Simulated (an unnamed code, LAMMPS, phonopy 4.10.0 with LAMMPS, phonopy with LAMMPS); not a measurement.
# WS2 (Tungstenite): what fitted potentials make of the phonons, part 4 of 4

Wanted: phonons and thermal properties of WS2 (Tungstenite) from fitted potentials, beside DFT.

unnamed code; DFT LDA, scalar-relativistic, plane waves, PAW (first level; the others are named where they enter).

So far. Step 9 (Side by side: unnamed-code LDA and LAMMPS modified …): The largest difference on the solved modes is 51.6 cm⁻¹, 12 % of the first level's highest frequency, between 399 and 450 cm⁻¹ as paired by rank.

The database entry behind the starting cell differs from later determinations by our own check (an axis about 1.4 % long against later determinations), so it need not match the best structure at ambient conditions.

**13. Force constants by phonopy, LAMMPS modified Stillinger-Weber (dichalcogenides) (continued)**

Level of this step: modified Stillinger-Weber (dichalcogenides) interatomic potential (phonopy 4.10.0 with LAMMPS).

Harmonic thermodynamic functions per atom, summed by phonopy over a mesh off the zone centre; melting is ignored. Thermodynamic functions:

| T (K) | F_vib (meV/atom) | S (J/mol-atom/K) | C_V (J/mol-atom/K) |
| --- | --- | --- | --- |
| 0 | 53.36 | 0 | 0 |
| 50 | 53.01 | 1.79 | 3.103 |
| 100 | 51.14 | 5.639 | 8.77 |
| 200 | 40.57 | 14.72 | 17.36 |
| 300 | 21.1 | 22.55 | 20.97 |
| 400 | -5.64 | 28.83 | 22.56 |
| 500 | -38.26 | 33.96 | 23.37 |
| 600 | -75.75 | 38.27 | 23.83 |
| 700 | -117.4 | 41.96 | 24.12 |
| 800 | -162.6 | 45.2 | 24.31 |
| 900 | -210.9 | 48.07 | 24.44 |
| 1000 | -262.1 | 50.65 | 24.53 |

The highest mode goes from 441 cm⁻¹ in the first level to 486 cm⁻¹ in the same cell, which was relaxed with LDA and not with modified Stillinger-Weber (dichalcogenides). More than three modes vanish at Γ: this model has no forces between some parts of the cell, so their spacing is that of the start.

**14. Side by side: unnamed-code LDA and LAMMPS modified Stillinger-Weber (dichalcogenides)**

Modes are paired by rank here, not by symmetry.

Worked out from the results:

- root-mean-square difference: 25.26 cm⁻¹
- largest difference: 51.64 cm⁻¹

The 12 of 69 modes that differ most. Frequencies side by side:

| q (reciprocal lattice) | mode | unnamed-code LDA (cm⁻¹) | LAMMPS modified Stillinger-Weber (dichalcogenides) (cm⁻¹) |
| --- | --- | --- | --- |
| 0 0 0 | 6 | 43.56 | 0.02 |
| 0 0 0 | 15 | 418.9 | 461.6 |
| 0 0 0 | 16 | 422.8 | 461.6 |
| 0 0 0 | 17 | 437.8 | 486.3 |
| 0 0 0 | 18 | 441.4 | 486.3 |
| 0 0.25 0 | 15 | 398.7 | 450.3 |
| 0 0.25 0 | 16 | 401 | 450.3 |
| 0 0.25 0 | 17 | 412.4 | 452.9 |
| 0 0.25 0 | 18 | 416.4 | 452.9 |
| 0 -0.5 0 | 7 | 322.3 | 286.8 |
| 0 -0.5 0 | 8 | 325.1 | 286.8 |
| 0.25 0.25 0 | 8 | 339.3 | 303.9 |

Lines: unnamed-code LDA. Phonon branches along the path, in cm⁻¹:

| point | branch 1 | branch 2 | branch 3 | branch 4 | branch 15 | branch 16 | branch 17 | branch 18 |
| --- | --- | --- | --- | --- | --- | --- | --- | --- |
| Γ | 0 | 0 | 0 | 28 | 419 | 423 | 438 | 441 |
| halfway | 81 | 84 | 98 | 101 | 399 | 401 | 412 | 416 |
| M | 131 | 134 | 141 | 147 | 373 | 375 | 410 | 410 |
| halfway | 144 | 147 | 147 | 148 | 370 | 371 | 404 | 405 |
| K | 148 | 148 | 151 | 151 | 362 | 365 | 399 | 399 |
| halfway | 94 | 98 | 119 | 122 | 389 | 391 | 410 | 414 |
| Γ | 0 | 0 | 0 | 28 | 419 | 423 | 438 | 441 |
| halfway | 11 | 11 | 17 | 26 | 419 | 422 | 438 | 441 |
| A | 20 | 20 | 20 | 20 | 421 | 421 | 440 | 440 |
| halfway | 82 | 82 | 100 | 100 | 400 | 400 | 415 | 415 |
| L | 132 | 132 | 144 | 144 | 374 | 374 | 410 | 410 |
| halfway | 146 | 146 | 148 | 148 | 370 | 370 | 404 | 404 |
| H | 147 | 147 | 152 | 152 | 364 | 364 | 399 | 399 |
| halfway | 96 | 96 | 121 | 121 | 390 | 390 | 412 | 412 |
| A | 20 | 20 | 20 | 20 | 421 | 421 | 440 | 440 |
| L | 132 | 132 | 144 | 144 | 374 | 374 | 410 | 410 |
| halfway | 131 | 133 | 142 | 146 | 374 | 375 | 410 | 410 |
| M | 131 | 134 | 141 | 147 | 373 | 375 | 410 | 410 |
| H | 147 | 147 | 152 | 152 | 364 | 364 | 399 | 399 |
| halfway | 147 | 147 | 151 | 151 | 362 | 364 | 399 | 399 |
| K | 148 | 148 | 151 | 151 | 362 | 365 | 399 | 399 |

The same for LAMMPS modified Stillinger-Weber (dichalcogenides):

| point | branch 1 | branch 2 | branch 3 | branch 4 | branch 15 | branch 16 | branch 17 | branch 18 |
| --- | --- | --- | --- | --- | --- | --- | --- | --- |
| Γ | 0 | 0 | 0 | 0 | 462 | 462 | 486 | 486 |
| M | 133 | 133 | 175 | 175 | 406 | 406 | 435 | 435 |
| K | 172 | 172 | 176 | 176 | 379 | 379 | 430 | 430 |
| Γ | 0 | 0 | 0 | 0 | 462 | 462 | 486 | 486 |
| A | 0 | 0 | 0 | 0 | 462 | 462 | 486 | 486 |
| L | 133 | 133 | 175 | 175 | 406 | 406 | 435 | 435 |
| H | 172 | 172 | 176 | 176 | 379 | 379 | 430 | 430 |
| A | 0 | 0 | 0 | 0 | 462 | 462 | 486 | 486 |
| L | 133 | 133 | 175 | 175 | 406 | 406 | 435 | 435 |
| M | 133 | 133 | 175 | 175 | 406 | 406 | 435 | 435 |
| H | 172 | 172 | 176 | 176 | 379 | 379 | 430 | 430 |
| K | 172 | 172 | 176 | 176 | 379 | 379 | 430 | 430 |

Differences on the mesh leave out the acoustic modes at Γ and count each listed wavevector once.

The largest difference on the solved modes is 51.6 cm⁻¹, 12 % of the first level's highest frequency, between 399 and 450 cm⁻¹ as paired by rank.

**15. All levels side by side**

Results are set side by side.

No LO-TO term in any row. Ladder, by row:

| level | volume (Å³/atom) | highest (cm⁻¹) | mean of the real modes (cm⁻¹) | deepest imaginary point, path included (cm⁻¹; 0: none) | zero-point energy (eV/cell) | CPU time (s) | supercell |
| --- | --- | --- | --- | --- | --- | --- | --- |
| unnamed-code LDA | 17.16 | 441.4 | 284.9 | 0 | 0.3178 | 687.1 | 4x4x1 |
| LAMMPS modified Stillinger-Weber (dichalcogenides) (own cell) | 17.18 | 486.3 | 287 | 0 | 0.32 | – | 4x4x1 |
| LAMMPS modified Stillinger-Weber (dichalcogenides) | 17.16 | 486.3 | 287 | 0 | 0.3201 | – | 4x4x1 |

The highest mode spans 441.4 to 486.3 cm⁻¹ over the rows.

**16. Results**

```json
{"space group after relaxation": "P6_3/mmc", "volume per atom": "17.2 Å³", "gap on the k-mesh": "0.957 eV", "highest optical zone-centre mode (no LO-TO term) (first level)": "441.4 cm⁻¹", "lowest mode on the q mesh (acoustic ones at the zone centre apart) (first level)": "28.1 cm⁻¹", "zero-point energy per atom (first level)": "53.0 meV", "heat capacity at 300 K (first level)": "21.0 J/(mol atoms K)", "highest frequency, unnamed-code LDA": "441.4 cm⁻¹", "highest frequency, LAMMPS modified Stillinger-Weber (dichalcogenides) (own cell)": "486.3 cm⁻¹", "highest frequency, LAMMPS modified Stillinger-Weber (dichalcogenides)": "486.3 cm⁻¹"}
```

**Reading.** In the first level's cell, LAMMPS modified Stillinger-Weber (dichalcogenides) misses unnamed-code LDA by 5.7 % of its highest frequency (root mean square). Each in its own relaxed cell, LAMMPS modified Stillinger-Weber (dichalcogenides) misses unnamed-code LDA by 5.7 % of its highest frequency (root mean square). With unnamed-code LDA, WS2 (Tungstenite) is stable on the wavevectors solved, and its spectrum reaches 441 cm⁻¹, short of the longitudinal optical modes, which need the LO-TO term. Imaginary modes count as negative numbers here; near zero a small change of the force constants moves a frequency far, so these shares overstate differences in soft modes and another measure could rank the levels otherwise. Where modes are paired by rank, a crossing of modes can hide larger changes than these shares show. No LO-TO term was added to the displaced-cell results, so polar modes near Γ lack their splitting. Fitted and semiempirical models are trusted only near the systems that they were fitted to. Spin-orbit coupling is left out, which can matter for the heavy elements here.

Wall times in the study that this comes from, which may hold more runs than are used here (WS2), on shared hosts:

| program | run | level | atoms | k-mesh | cutoff | q-mesh | supercell | hardware | runs | wall time |
| --- | --- | --- | --- | --- | --- | --- | --- | --- | --- | --- |
| unnamed code | SCF | LDA | 6 | 6×6×2 | 420 eV | – | – | 2 threads of Arm Neoverse V2 | 1 | 1.2 s |
| unnamed code | cell relaxation | LDA | 6 | 9×9×2 | 420 eV | – | – | 2 threads of Arm Neoverse V2 | 2 | 4.3 to 13 s each |
| unnamed code | DFPT phonons | LDA | 6 | 12×12×2 | 420 eV | 4×4×1 | – | 2 threads of Arm Neoverse V2 | 1 | 5.8 min |

[Host names and launcher messages were left out of these logs when they were recorded.]

[Logs are printed without paths, hosts, clocks, repeated set-up lines and the standing remarks that a program may print on its own settings, such as how far it seeks lower states.]

[Hosts, paths, dates, database ids (printed as entryN), source tags and the programs' standing remarks are cut or masked in the printed files.]
